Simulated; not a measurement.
## InBi: what the settings do to the optical spectrum

Aim: to see which settings the spectrum of InBi depends on, and what each costs. The cell comes from an older database entry, whose edges can differ from later determinations, mostly by under a per cent.

Method: DFT, PBE, plane-wave PAW, default files, scalar-relativistic, independent-particle optical response without local fields.

The database entry behind the starting cell differs from later determinations by our own check (an axis about 1.4 % long against later determinations), so it need not match the best structure at ambient conditions.

## (1) The starting structure

It takes space group P4/nmm (No. 129, tetragonal). The conventional cell has a = 4.959 Å, b = 4.959 Å, c = 4.840 Å, α = 90.00°, β = 90.00°, γ = 90.00°. Bi has 4 In at 3.12 Å nearest. In has 4 Bi at 3.12 Å nearest. Farther neighbours are not listed.

## (2) Spectrum

The spectrum is a sum over vertical transitions between filled and empty bands at the fixed density, so many empty bands are needed.

input.yaml reads:

```yaml
crystal:
  lattice:
    - [4.9589, 0.0, 0.0]
    - [0.0, 4.9589, 0.0]
    - [0.0, 0.0, 4.8396]
  atoms:
    - { symbol: Bi, position: [0.5, 0.0, 0.6082] }
    - { symbol: Bi, position: [0.0, 0.5, 0.3918] }
    - { symbol: In, position: [0.5, 0.5, 0.0] }
    - { symbol: In, position: [0.0, 0.0, 0.0] }
kpoints:
  mp_grid: { grid: [6, 6, 6] }
scf:
  occupations: { method: fermi_dirac, width: 0.1 }
hamiltonian:
  xc: pbe
  pseudopotentials: { kind: paw }
output:
  optics:
    e_range: [0, 40]
    de: 0.05
    sigma: 0.1
    drude_damping: 0.1
    nscf_kmesh: { grid: [8, 8, 8] }
    bands: auto
```

Command:

```sh
dft run input.yaml --threads 2 --pin off --max-ram 5120MiB --backend cpu --events-out ev --progress --plain --runs-dir out
```

Numbers of over 12 decimals in the logs are rounded to 6 here.

The log of the run:

```text
[...]
Crystal: 4 atoms, lattice volume = 119.009 Å³
Basis set: ecut = 420 eV, 2325 PW (Γ)
Bands: 34, of which v1, the nominal top of the filled ones, is band 28 counted from 1 (27 counted from 0)
[...]
Space group: P4/nmm (ITA 129), of the structure as read, at distance tolerance 4.9e-5 Å
k-points: 40 of 216
[...]
SCF 1 converged in 10 iterations: F = -35988.831692 eV  dr2 = 5.08e-12
[...]
SCF converged after 10 iterations
Free energy (F): -35988.831692 eV
[...]
Fermi energy:    10.308640 eV
[...]
(head of the table of spectra)
# intraband_term = drude
# n_periodic_directions = 3
# eps1_interband_at_0(xx yy zz xy xz yz) = 251.991296 251.991296 148.526797 0.000000 0.000000 0.000000
# eps1_interband_at_0_completed(xx yy zz) = 252.018741 252.018741 148.554089
# k_sum = mesh_cells
# eps2_relative_error = 0.0024
# drude_weight_relative_error = 0.0078
# eps1_interband_at_0_relative_error = 0.0098
# f_sum_interband_n_eff(xx yy zz) = 60.017114 60.017114 60.894215
# f_sum_interband_n_eff_momentum_only(xx yy zz) = 24.158367 24.158367 24.880760
# fermi_ev = 10.315082
# fermi_mp_grid = 8 8 8
# fermi_mp_shift = 0 0 0
# occupation_method = fermi_dirac
# smearing_width_ev = 1e-1
# drude_damping_ev = 1e-1
# drude_plasma_energy_squared_ev2(xx yy zz xy xz yz) = 23.786739 23.786739 13.966471 0.000000 0.000000 0.000000
# drude_plasma_energy_ev(xx yy zz) = 4.877165 4.877165 3.737174
# f_sum_intraband_n_eff(xx yy zz) = 2.053054 2.053054 1.205458
# f_sum_n_eff(xx yy zz) = 62.070168 62.070168 62.099674 of n_electrons = 56.000000
```

Run time: 38 min. Hardware: 2 threads of Arm Neoverse N1, shared host; peak memory 2.2 GiB.

This step gave:

```
main peak of the optical conductivity above 1 eV, first axis : 1.152 eV
centre of weight of the strongest loss peak in the window    : 11.95 eV
Drude plasma energy, first axis                              : 4.877 eV
bands summed                                                 : 137
spectra valid up to                                          : 44.00 eV
program's estimate of the k-sum error in Im epsilon          : 0.24 %
electrons in the f-sum                                       : 62.07
```

The Im ε has structure finer than the step of the table below, so its rows give means over 1 eV, whole bins alone (the curve runs from 0.3 to 40 eV). Peaks (eV: height): E ∥ x or y 1.1: 134; E ∥ z 1.1: 118.

Table of Im ε by photon energy; means over each step:

| photon energy (eV) | E ∥ x or y | E ∥ z |
| --- | --- | --- |
| 1 | 89.6 | 65.0 |
| 2 | 23.2 | 23.6 |
| 3 | 14.5 | 21.5 |
| 4 | 8.05 | 11.0 |
| 5 | 3.06 | 3.51 |
| 6 | 1.59 | 1.63 |
| 7 | 1.07 | 1.16 |
| 8 | 0.643 | 0.733 |
| 9 | 0.461 | 0.492 |
| 10 | 0.379 | 0.450 |
| 11 | 0.427 | 0.475 |
| 12 | 0.537 | 0.543 |
| 13 | 0.423 | 0.390 |
| 14 | 0.345 | 0.309 |
| 15 | 0.312 | 0.349 |
| 16 | 0.300 | 0.357 |
| 17 | 0.367 | 0.377 |
| 18 | 0.377 | 0.346 |
| 19 | 0.299 | 0.289 |
| 20 | 0.245 | 0.271 |
| 21 | 0.205 | 0.296 |
| 22 | 0.155 | 0.159 |
| 23 | 0.329 | 0.352 |
| 24 | 0.369 | 0.365 |
| 25 | 0.348 | 0.329 |
| 26 | 0.366 | 0.332 |
| 27 | 0.348 | 0.327 |
| 28 | 0.325 | 0.295 |
| 29 | 0.274 | 0.254 |
| 30 | 0.238 | 0.236 |
| 31 | 0.297 | 0.327 |
| 32 | 0.312 | 0.342 |
| 33 | 0.304 | 0.294 |
| 34 | 0.376 | 0.341 |
| 35 | 0.427 | 0.433 |
| 36 | 0.449 | 0.465 |
| 37 | 0.405 | 0.425 |
| 38 | 0.420 | 0.435 |
| 39 | 0.538 | 0.572 |

## (3) Volume, +6 %

Deforming the cell changes overlaps and with them gaps and oscillator strengths.

Edit input.yaml of step 2 so:

```diff
@@ -2,5 +2,5 @@
   lattice:
-    - [4.9589, 0.0, 0.0]
-    - [0.0, 4.9589, 0.0]
-    - [0.0, 0.0, 4.8396]
+    - [5.0561580251, 0.0, 0.0]
+    - [0.0, 5.0561580251, 0.0]
+    - [0.0, 0.0, 4.9345182154]
   atoms:
```

The log of the run:

```text
[...]
Crystal: 4 atoms, lattice volume = 126.150 Å³
Basis set: ecut = 420 eV, 2469 PW (Γ)
Bands: 34, of which v1, the nominal top of the filled ones, is band 28 counted from 1 (27 counted from 0)
[...]
k-points: 40 of 216
[...]
SCF 1 converged in 10 iterations: F = -35988.857687 eV  dr2 = 8.36e-12
[...]
SCF converged after 10 iterations
Free energy (F): -35988.857687 eV
[...]
Fermi energy:    9.466711 eV
[...]
(head of the table of spectra)
# intraband_term = drude
# n_periodic_directions = 3
[...]
# eps1_interband_at_0_completed(xx yy zz) = 254.321750 254.321750 154.650981
# k_sum = mesh_cells
# eps2_relative_error = 0.0025
# drude_weight_relative_error = 0.0082
# eps1_interband_at_0_relative_error = 0.0088
# f_sum_interband_n_eff(xx yy zz) = 58.778652 58.778652 59.620531
# f_sum_interband_n_eff_momentum_only(xx yy zz) = 24.007023 24.007023 24.700950
# fermi_ev = 9.466808
# fermi_mp_grid = 8 8 8
# fermi_mp_shift = 0 0 0
# occupation_method = fermi_dirac
# smearing_width_ev = 1e-1
# drude_damping_ev = 1e-1
[...]
# drude_plasma_energy_ev(xx yy zz) = 4.735857 4.735857 3.681914
# f_sum_intraband_n_eff(xx yy zz) = 2.051959 2.051959 1.240277
# f_sum_n_eff(xx yy zz) = 60.830610 60.830610 60.860808 of n_electrons = 56.000000
```

The job ended after 28 min (2 threads; peak memory 2.3 GiB).

This step gave:

```
main peak of the optical conductivity above 1 eV, first axis : 1.068 eV
centre of weight of the strongest loss peak in the window    : 11.71 eV
Drude plasma energy, first axis                              : 4.736 eV
spectra valid up to                                          : 42.62 eV
program's estimate of the k-sum error in Im epsilon          : 0.25 %
electrons in the f-sum                                       : 60.83
```

The atoms keep their fractional positions in the strained cell; they aren't relaxed.

The Im ε, E ∥ x or y has structure finer than the step of the table below, so its rows give means over 2 eV, whole bins alone (the curve runs from 0.3 to 40 eV). Peaks (eV: height): base run 1.1: 134; volume, +6 % 1.1: 137.

The runs together, line E ∥ x or y. The Im ε, E ∥ x or y by photon energy; means over each step:

```
photon energy (eV)  base run  volume, +6 %
                 2      39.1          33.5
                 4      8.66          8.17
                 6      1.73          1.63
                 8     0.664         0.629
                10     0.393         0.412
                12     0.499         0.540
                14     0.353         0.349
                16     0.314         0.296
                18     0.363         0.350
                20     0.252         0.242
                22     0.191         0.184
                24     0.366         0.341
                26     0.362         0.347
                28     0.314         0.282
                30     0.254         0.233
                32     0.310         0.282
                34     0.378         0.363
                36     0.425         0.383
                38     0.442         0.448
```

The conductivity's main peak above 1 eV goes from 1.15 to 1.07 eV, the Drude plasma energy along the first axis goes from 4.88 to 4.74 eV and the centre of weight of the strongest loss peak goes from 12.0 to 11.7 eV, in 72 % of the base run's time.

## (4) Another setting tried

In this try the input is made faulty on purpose, to show what that does.

Edit input.yaml of step 3 so:

```diff
@@ -2,5 +2,5 @@
   lattice:
-    - [5.0561580251, 0.0, 0.0]
-    - [0.0, 5.0561580251, 0.0]
-    - [0.0, 0.0, 4.9345182154]
+    - [4.9589, 0.0, 0.0]
+    - [0.0, 4.9589, 0.0]
+    - [0.0, 0.0, 4.8396]
   atoms:
@@ -14,2 +14,3 @@
   occupations: { method: fermi_dirac, width: 0.1 }
+  max_iter: 60
 hamiltonian:
@@ -25 +26,2 @@
     bands: auto
+    nbands: 2000
```

The log of the run:

```text
Error: YAML parse error: error: line 27 column 5: unknown field `nbands`, expected one of e_range, de, sigma, scheme, scissors, drude_damping, nscf_kmesh, kdotp_interpolation, bands, direct_gap_floor, off_mesh_gap_check, smearing_carriers
  --> <input>:27:5
   |
25 |     nscf_kmesh: { grid: [8, 8, 8] }
26 |     bands: auto
27 |     nbands: 2000
   |     ^ unknown field `nbands`, expected one of e_range, de, sigma, scheme, scissors, drude_damping, nscf_kmesh, kdotp_interpolation, bands, direct_gap_floor, off_mesh_gap_check, smearing_carriers
```

It took 0.02 s on 2 threads; peak memory 0.1 GiB.

The run ended with an error.

The program's message: “Error: YAML parse error: error: line 27 column 5: unknown field `nbands`, expected one of e_range, de, sigma, scheme, scissors, drude_damping, nscf_kmesh, kdotp_interpolation, bands, direct_gap_floor, …”

The change that led to it: output.optics.nbands = 2000.

The base run's input doesn't have this fault.

## (5) Results

```json
{"main peak of the optical conductivity above 1 eV, first axis": "1.15 eV", "Drude plasma energy, first axis": "4.88 eV", "centre of weight of the strongest loss peak in the window, first axis": "12.0 eV"}
```

What this shows: The Drude plasma energy along the first axis moves in “volume, +6 %” (-3 %). Along x the bare Drude plasma energy is 4.9 eV; Re ε first rises through zero at 0.66 eV, far lower, because interband transitions screen the carriers. Im ε is 72 there, so the loss peak at that energy is weak. In the base run ε includes the program's bounded estimate of what the bands above those summed add. The carriers' damping of 0.1 eV is typed, not computed; at 0.8 eV the carriers give 6 % of Im ε along the first axis; the rest comes from the sum over bands, which at low energy also holds close bands and the noise of the mesh. Spin-orbit coupling is left out although heavy atoms are present. The Fermi-Dirac width of 0.1 eV acts as an electron temperature of 1200 K in the carriers' term.

[Logs are printed without paths, hosts, clocks, repeated set-up lines and the standing remarks that a program may print on its own settings, such as how far it seeks lower states.]

[Hosts, paths, dates, database ids (printed as entryN), source tags and the programs' standing remarks are cut or masked in the printed files.]
